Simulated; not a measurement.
## SnO (Romarchite, P4/nmm): mode 4 Eg against volume, fitted and tested on a withheld row

System: SnO (Romarchite, P4/nmm), 2 O and 2 Sn in the cell. From the study “Phonons of SnO (Romarchite, P4/nmm) against volume”.

Method: DFT PBEsol+D3(BJ), scalar-relativistic, plane waves, PAW; PAW set soft_1. Settings shared by all rows: cutoff 420 eV. These are harmonic frequencies at zero temperature: anharmonic shifts, linewidths and thermal expansion are left out. Spin-orbit coupling is left out, which can matter for the heavy elements here. The PAW files were made for PBE; the program adapts parts of them to the functional of the run, but their partial waves stay those of PBE, an approximation that was not tested in this session. Only the zone centre was solved, so an instability at another wavevector cannot show here.

Each mode is tracked from rest by its pattern, and modes that stay within 0.3 cm⁻¹ of each other stand once; shape and atoms are relaxed in each cell where symmetry leaves them free; all runs use 12×12×12 k points and Methfessel-Paxton smearing of 0.2 eV.

Computed values, one withheld:

```csv
volume (Å³/atom),mode 4 Eg (cm⁻¹)
14.576,135.61
14.9,?
15.223,127.77
15.547,124.03
15.871,120.68
16.033,119.27
16.195,118.05
16.519,116.05
16.843,114.34
17.167,112.74
```

Q: What mode 4 Eg should the row at volume = 14.9 Å³/atom hold? Fit a suitable law to the other rows.

**Law.** A mode obeys ln ω = const − γ ln V where its Grüneisen parameter γ is constant; over this range γ drifts, so a cubic in u = ln(V/16.033) is fitted. In symbols, ln ω = c0 + c1 u + c2 u² + c3 u³, with mode 4 Eg in cm⁻¹.

**Fit.** Least squares on 9 rows gives c0 = 4.7827, c1 = -1.1238, c2 = 3.4944 and c3 = 13.0021.

```csv
volume (Å³/atom),ln ω,computed,fit,computed − fit
14.576,4.9098,135.61,135.672,-0.062
15.223,4.8502,127.77,127.554,0.216
15.547,4.8205,124.03,123.993,0.037
15.871,4.7931,120.68,120.839,-0.159
16.033,4.7814,119.27,119.426,-0.156
16.195,4.7711,118.05,118.128,-0.078
16.519,4.7540,116.05,115.886,0.164
16.843,4.7392,114.34,114.132,0.208
17.167,4.7251,112.74,112.885,-0.145
```

At u = 0 the slope gives γ = −c1 = 1.12, and γ changes by −2 c2 = -6.99 per unit of ln V.

**Prediction.** At volume = 14.9 Å³/atom, the fit gives ln ω = 4.8787, so the law predicts 131.461 cm⁻¹. The computed value is 131.54 cm⁻¹, 0.079 above the prediction (0.1 % of it). The row lies between fitted rows, so this is an interpolation.

Measured cost of this study's runs, whether or not they are used above (PBEsol+D3(BJ), SnO, 4 atoms, cutoff 420 eV), all on 4 threads of Arm Neoverse N1, shared host:

| run | k-mesh | runs | wall time |
| --- | --- | --- | --- |
| cell relaxation | 12×12×10 | 1 | 70 s |
| cell relaxation | 12×12×12 | 10 | 33 to 61 s each |
| DFPT phonons | 12×12×12 | 10 | 1.9 to 2.1 min each |

[Logs are printed without paths, hosts, clocks, repeated set-up lines and the standing remarks that a program may print on its own settings, such as how far it seeks lower states.]

[Hosts, paths, dates, database ids (printed as entryN), source tags and the programs' standing remarks are cut or masked in the printed files.]
